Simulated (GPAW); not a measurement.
GeAs (P-1), treated twice.

```xyz
12
Lattice="3.7876 0.0000 0.0000 1.8880 8.2553 0.0000 0.0044 2.5854 9.4767" Properties=species:S:1:pos:R:3 pbc="T T T"
Ge    1.8918    4.5005    1.9816
Ge    3.7882    6.3402    7.4951
Ge    1.8889    2.3683    0.7660
Ge    3.7911    8.4724    8.7107
Ge    3.7861    2.1731    3.8799
Ge    1.8939    8.6676    5.5969
As    3.7852    6.0374    1.6823
As    1.8948    4.8033    7.7944
As    3.7813    1.0694    1.6525
As    1.8988    9.7713    7.8242
As    1.8926    3.7020    4.2930
As    3.7874    7.1387    5.1837
```

The cell and positions are those that the Materials Project relaxed with its own functionals (PBE, PBE+U or r2SCAN), kept fixed.

The first (GPAW, G0W0 on LDA, PAW, 4×2×2 mesh, 312 bands, screening to 60 eV, Godby-Needs plasmon pole) moved the gap on the mesh from 0.44 eV to 0.98 eV.

What gap does the second give (GPAW, one-shot PBE0 on LDA, PAW, 4×2×2 mesh, static)?

1.66 eV, that is +0.68 eV from the first. A hybrid holds a fixed share of exchange, and no screening is computed.

The 4×2×2 mesh is coarse for this cell, which bears on the long-range parts of exchange and screening.

Wall times in the study that this comes from, which may hold more runs than are used here (GPAW, GeAs, 12 atoms, cutoff 450 eV), all on 4 MPI ranks of Arm Neoverse V1, shared host:

| run | level | k-mesh | bands | screening cutoff | frequencies | wall time |
| --- | --- | --- | --- | --- | --- | --- |
| SCF | LDA | 6×4×4 | – | – | – | 2 min |
| states at fixed density | LDA | 4×2×2 | 682 | – | – | 13 min |
| G0W0 | LDA | 4×2×2 | 312 | 60 eV | plasmon pole | 4.5 min |
| hybrid levels | PBE0 on LDA | 4×2×2 | – | – | – | 5.8 s |

Each time is that of one step. Some steps read the files of earlier runs, which need not all be listed here.

[Paths, hosts, dates, memory and timing lines, banners, echoed tables and standing remarks are left out of the program output.]

[Logs are printed without paths, hosts, clocks, repeated set-up lines and the standing remarks that a program may print on its own settings, such as how far it seeks lower states.]

[Runs of the session that timed out or met a known fault of the program may be left out.]

[Hosts, paths, dates, database ids (printed as entryN), source tags and the programs' standing remarks are cut or masked in the printed files.]
